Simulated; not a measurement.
# Si_S in ZnS (F-43m), charge +1, part 2 of 2

How does the lattice of ZnS (F-43m) respond to Si_S at charge +1, and which states lie at the filling edge? The model is a cell of 54 host atoms with 1 S taken out and 1 Si put in.

Plane-wave PAW DFT, r2SCAN; relaxation and single points of a defect supercell at fixed charge in a uniform background.

So far: Starting point; Relaxation, r2SCAN.

### 3. Levels and charges at this geometry

Level of this step: plane-wave PAW DFT, r2SCAN; single point of a charged defect supercell on the structure relaxed with r2SCAN; PAW set soft_1.

The relaxed structure is kept and the sampling changed to a 2×2×2 shifted mesh. This run also reports how far each state near the gap is spread, and the spin density at the nuclei.

The sampling is now a 2×2×2 shifted mesh.

Input file qp1_M1.point/input.yaml:

```yaml
crystal:
  checkpoint: "../qp1_M1.relax.run"
  host: checkpoint
total_charge: 1
basis:
  ecutwfc: 500
  xc_grid: 2
hamiltonian:
  xc: r2scan
  pseudopotentials: { kind: paw, paw: { folder: soft_1 } }
kpoints:
  mp_grid: { grid: [2, 2, 2], shift: [0.5, 0.5, 0.5] }
magnetization:
  spin_polarized: true
  initial_magnetization: 1
  spin_locking: { lock_magnetization: hard }
scf:
  occupations: { method: fermi_dirac, width: 0.01 }
  max_iter: 100
output:
  forces: true
  eigenvalues: true
  charged_corrections:
    epsilon: 6.09
    static_epsilon: 9.21
    defect_position: [0.25, 0.583333, 0.583333]
  eigenstates: { localisation: true }
  populations: true
  efg: {}
checkpoint:
  read: "../qp1_M1.relax.run"
  write: "../qp1_M1.point.run"
  compress: false
  write_wavefunctions: false
  write_every: 100000
```

Run with:

```
> dft run input.yaml --threads 4 --pin off --max-ram 15073MiB --backend cpu --events-out ev --progress --plain --runs-dir out
```

Numbers of over 12 decimals in the logs are rounded to 6 here.

The program printed:

```text
[...]
crystal.checkpoint: the structure is that of <dir>, a `relax` run, at its step 6: its result, under r2scan at a charge of 1 e; 54 atoms read, 0 with a starting moment; crystal.structure_sha256 for this input is
[...]
Crystal: 54 atoms, lattice volume = 1057.178 Å³
Basis set: ecut = 500 eV, 26813 PW (Γ), exchange–correlation on 180×180×180 points (8 copies of the dense FFT grid, shifted against one another)
Bands: 296, of which v1, the nominal top of the filled ones, is band 242 counted from 1 (241 counted from 0)
Symmetry: 1 space group operations
[...]
k-points: 4 of 8 (time reversal used)
[...]
Stability of the state it starts from, as read at its close in the collinear treatment: not read, because the mixer in use, unlike msr1, does not test its closes by its own steps (another_mixer); its run was given moments
Starting moments: Σ|m| = 1 μB on 54 of 54 sites; this step starts from the density that it was given
[...]
SCF iter  14: F=-114037.767056 eV  HF=-114037.767056 eV  |F-HF|=5.97e-9  |Δ(HF+E_count)|=   2.80e-8  Δρ=6.91e-7 (↑6.91e-7 ↓6.73e-7)  dr2=1.73e-8  dr2_τ=1.38e-10  dr2_m=1.53e-10  M=1.000 μB ∫|m|=2.162 μB  ethr=9.44e-12  ⟨swp⟩=4.0  Hψ=7080  notcnv=0
SCF 1 converged in 14 iterations: F = -114037.767056 eV  dr2 = 1.73e-8
[...]
this state was not tested for a lower state beside it, because the mixer in use, unlike msr1, does not test its closes by its own steps (another_mixer; see scf.mixing.algorithm and scf.lower_state_search)
SCF converged after 14 iterations
Magnetization: 1.0000 μB (242.0000 up, 241.0000 down)
Absolute magnetization: 2.2037 μB (∫|ρ↑−ρ↓|, with the PAW one-centre terms)
[...]
Per-site moments (μB) at R_I (Å): [(-3.150867696507399e-5, 0.957524), (0.000314475, 0.956191), (-3.958759180527868e-5, 0.953346), [... 51 left out ...]
Free energy (F): -114037.767056 eV
[...]
Internal energy: -114037.767056 eV  (E = F + TS)
E sigma→0 (E₀):  -114037.767056 eV
Fermi energy:    6.148826 (↑ 6.175877, ↓ 6.113428) eV
[...]
--- Forces (eV/Å), atoms counted from 1 ---
  atom   1  Zn     0.02857816     0.02045972     0.02820451
  atom   2  S     -0.01281518    -0.02493063    -0.00841123
  [... 3 atoms left out ...]
  atom   6  S     -0.01632150     0.00015116    -0.07403523
  [... 3 atoms left out ...]
  atom  10  Si    -0.24246592    -0.03429685    -0.23290253
  [... 3 atoms left out ...]
  atom  14  S     -0.02596663    -0.03206423    -0.02533350
  [... 2 atoms left out ...]
  atom  17  Zn     0.16713893    -0.01385908     0.03847793
  [... 4 atoms left out ...]
  atom  22  S     -0.07202821     0.00690051    -0.02387629
  [... 3 atoms left out ...]
  atom  26  S     -0.01531320    -0.02142330    -0.06170988
  [... 2 atoms left out ...]
  atom  29  Zn     0.12659008     0.03918346     0.12549551
  [... 3 atoms left out ...]
  atom  33  Zn     0.04361550    -0.00859253     0.15341704
  [... 1 atom left out ...]
  atom  35  Zn     0.18758718     0.15533404     0.18485887
  [... 16 atoms left out ...]
  atom  52  S     -0.02950609    -0.01916883    -0.02505504
  [... 2 atoms left out ...]
  max |Σ_I F_I| component: 1.61e-3 eV/Å
--- PAW observables at the nuclei: V_zz in 10²¹ V/m², potentials from the cell's mean, atoms counted from 1 ---
  [... 10 lines on atoms farther from the defect left out ...]
  atom   6  S  V_zz =    +2.277866   η = 0.5177   by run symmetry: allowed
            electrostatic potential = -1632.525187 V   contact ρ = 19866.327317 e/Å³   contact ρ_s (e/Å³): all electrons -0.058511, valence -0.056509
  [... 6 lines on atoms farther from the defect left out ...]
  atom  10  Si V_zz =    +4.473072   η = 0.9582   by run symmetry: allowed
[...]
atom  14  S  V_zz =    +2.360858   η = 0.3563   by run symmetry: allowed
[...]
atom  17  Zn V_zz =    +5.163454   η = 0.3551   by run symmetry: allowed
[...]
atom  22  S  V_zz =    +2.281005   η = 0.5108   by run symmetry: allowed
[...]
atom  26  S  V_zz =    +1.258730   η = 0.7066   by run symmetry: allowed
[...]
atom  29  Zn V_zz =    +7.344882   η = 0.2652   by run symmetry: allowed
[...]
atom  33  Zn V_zz =    +5.226375   η = 0.3458   by run symmetry: allowed
[...]
atom  35  Zn V_zz =    +1.630630   η = 0.0238   by run symmetry: allowed
[...]
atom  52  S  V_zz =    +2.370404   η = 0.3613   by run symmetry: allowed
[...]
--- Charged-cell corrections in eV (Makov–Payne, q = +1.000 e, ε = 6.090 of the electrons, 9.210 with the ions) ---
[...]
E_corr1          = +0.335193  (monopole, q²α_M/2εL)
  F Makov-Payne    = n/a  (the rows are of the electrons' constant alone; dft place-levels tells what screens the charge)
[...]
--- Band table (eV; the first three rows and the last of 8) ---
[...]
[... further k-points left out ...]
--- Löwdin populations: 54 sites ---
  site symbol       q [e]    m [muB]
     0     Zn     10.6708    -0.0000
     1      S      7.1232     0.0005
  [... 3 atoms left out ...]
     5      S      7.0899    -0.0090
  [... 3 atoms left out ...]
     9     Si      4.8619     0.6334
  [... 3 atoms left out ...]
    13      S      7.0882     0.0268
  [... 2 atoms left out ...]
    16     Zn     10.6829     0.0182
  [... 4 atoms left out ...]
    21      S      7.0900    -0.0087
  [... 3 atoms left out ...]
    25      S      7.0982     0.0658
  [... 2 atoms left out ...]
    28     Zn     10.6885    -0.0174
  [... 3 atoms left out ...]
    32     Zn     10.6828     0.0181
  [... 1 atom left out ...]
    34     Zn     10.6773     0.0032
  [... 16 atoms left out ...]
    51      S      7.0881     0.0273
  [... 2 atoms left out ...]
  spilling = 0.010594 (of n_electrons = 483.000000)
```

It took 9.2 min on 4 threads of Arm Neoverse V1, shared host; peak memory 8.1 GiB; 35 min of CPU time.

Under r2SCAN at a 2×2×2 shifted mesh the largest force component on this structure is 0.24 eV/Å, so it isn't at rest in these settings.

From eigenstates.tsv, first k-point; energies on the run's zero. The participation number counts the atoms that a state is spread over, of 54; bands count from 0.

| spin | band | energy (eV) | occupation | participation | largest share on | share |
| --- | --- | --- | --- | --- | --- | --- |
| down | 235 | 5.000 | 1.00 | 36.1 | S38 | 0.05 |
| down | 236 | 5.040 | 1.00 | 38.2 | S38 | 0.04 |
| down | 237 | 5.051 | 1.00 | 38.7 | S36 | 0.04 |
| down | 238 | 5.409 | 1.00 | 33.6 | S54 | 0.05 |
| down | 239 | 5.438 | 1.00 | 34.5 | S24 | 0.05 |
| down | 240 | 5.852 | 1.00 | 7.1 | Si10 | 0.33 |
| down | 241 | 6.629 | 0.00 | 5.8 | Si10 | 0.38 |
| down | 242 | 6.826 | 0.00 | 5.3 | Si10 | 0.38 |
| down | 243 | 8.827 | 0.00 | 52.1 | Zn43 | 0.02 |
| down | 244 | 9.504 | 0.00 | 49.6 | Zn23 | 0.03 |
| down | 245 | 9.671 | 0.00 | 45.9 | Zn45 | 0.04 |
| up | 236 | 5.024 | 1.00 | 37.1 | S38 | 0.04 |
| up | 237 | 5.035 | 1.00 | 38.3 | S36 | 0.04 |
| up | 238 | 5.374 | 1.00 | 32.4 | Si10 | 0.05 |
| up | 239 | 5.402 | 1.00 | 34.3 | Si10 | 0.05 |
| up | 240 | 5.658 | 1.00 | 8.7 | Si10 | 0.29 |
| up | 241 | 5.923 | 1.00 | 8.7 | Si10 | 0.28 |
| up | 242 | 6.734 | 0.00 | 5.0 | Si10 | 0.40 |
| up | 243 | 8.816 | 0.00 | 52.1 | Zn1 | 0.02 |
| up | 244 | 9.494 | 0.00 | 50.0 | Zn35 | 0.03 |
| up | 245 | 9.660 | 0.00 | 46.9 | Zn3 | 0.04 |
| up | 246 | 9.781 | 0.00 | 48.9 | Zn29 | 0.04 |

Under r2SCAN at the first k-point of a 2×2×2 shifted mesh, the highest filled state is spin up, spread over 9 of 54 atoms, and the lowest empty one, 0.71 eV above it, is spin down, spread over 6 of 54 atoms.

Löwdin populations of the atoms near the centre, and their excess over far atoms of the same element, which can also hold differences between inequivalent host sites (the log counts sites from 0):

| atom | distance from the centre (Å) | electrons | excess |
| --- | --- | --- | --- |
| Si10 | 0.08 | 4.862 | - |
| Zn35 | 2.44 | 10.677 | 0.006 |
| Zn17 | 2.49 | 10.683 | 0.011 |
| Zn33 | 2.49 | 10.683 | 0.011 |
| Zn29 | 2.54 | 10.689 | 0.017 |
| S14 | 3.79 | 7.088 | -0.035 |
| S52 | 3.79 | 7.088 | -0.035 |
| S22 | 3.80 | 7.090 | -0.034 |

The largest moments in the atoms' spheres: Si10 0.20, Zn17 0.05, Zn33 0.05, S48 0.05, S26 0.04, S12 0.04 μB.

From the caveats of place-levels on the r2SCAN run of this state at a 2×2×2 shifted mesh, each cut to its opening words:

- charge +1 (1 μB): its alignment with the host at atomic sites is doubtful: the mean over the far sites moves by -0.0895 eV from their farther parts to their nearer, more than [...]
- charge +1 (1 μB): flagged: stability check not made

### 4. What came out

```yaml
charge: +1
total_moment: 1.00 μB, locked in the input
energy_over_the_lowest_state_of_this_charge_uncorrected: 0.14 eV
energy_gained_in_the_first_finished_relaxation_of_this_state_as_set_up: 0.98 eV, from the randomly displaced start
largest_displacement_from_the_ideal_sites: 0.21 Å
neighbours_of_si10: Zn 2.38, Zn 2.49, Zn 2.50, Zn 2.60, S 3.76, S 3.76, S 3.77, S 3.80, S 3.80 Å
correction_by_place_levels_image_charge_and_alignment_r2scan: 0.16 eV
move_of_si10_off_its_site: 0.08 Å
highest_filled_state_at_the_first_k_point: spin up, spread over 9 of 54 atoms
lowest_empty_state_at_the_first_k_point: 0.71 eV above it, spin down, spread over 6 of 54 atoms
```

In words: At charge +1 the cell relaxes by 0.98 eV from its start (a figure that depends in part on that start) in its first finished relaxation; after the last one (r2SCAN) atoms stand up to 0.21 Å from the ideal sites; at the first k-point the highest filled state is spread over 9 of 54 atoms and the lowest empty one lies 0.71 eV above it. place-levels (r2SCAN) holds charge +1 at 3 μB (lowest) and 1 μB (0.13 eV over the lowest), and puts (+1/0) at 0.66 eV above the valence top, with a gap of 2.70 eV. Another run of this charge, with another spin or start, lies 0.14 eV lower under r2SCAN at a 2×2×2 shifted mesh, a margin that sampling or further relaxation can turn. The energy fell by 0.978 eV from the randomly displaced start; against the sites as typed, Zn29 ends farthest off, by 0.21 Å, once the mean shift is taken out. Keep in mind: r2SCAN makes the gap too small and tends to spread out bound carriers; force components of up to 0.24 eV/Å remain in a run at the final settings.

[Logs are printed without paths, hosts, clocks, repeated set-up lines and the standing remarks that a program may print on its own settings, such as how far it seeks lower states.]

[Hosts, paths, dates, database ids (printed as entryN), source tags and the programs' standing remarks are cut or masked in the printed files.]

[A defect's name tells the site on which it was built; relaxed atoms can leave that site.]

[For some hosts the program warned that the k-mesh of the response run may be too coarse for force constants and the static dielectric constant; such warnings are not shown here.]
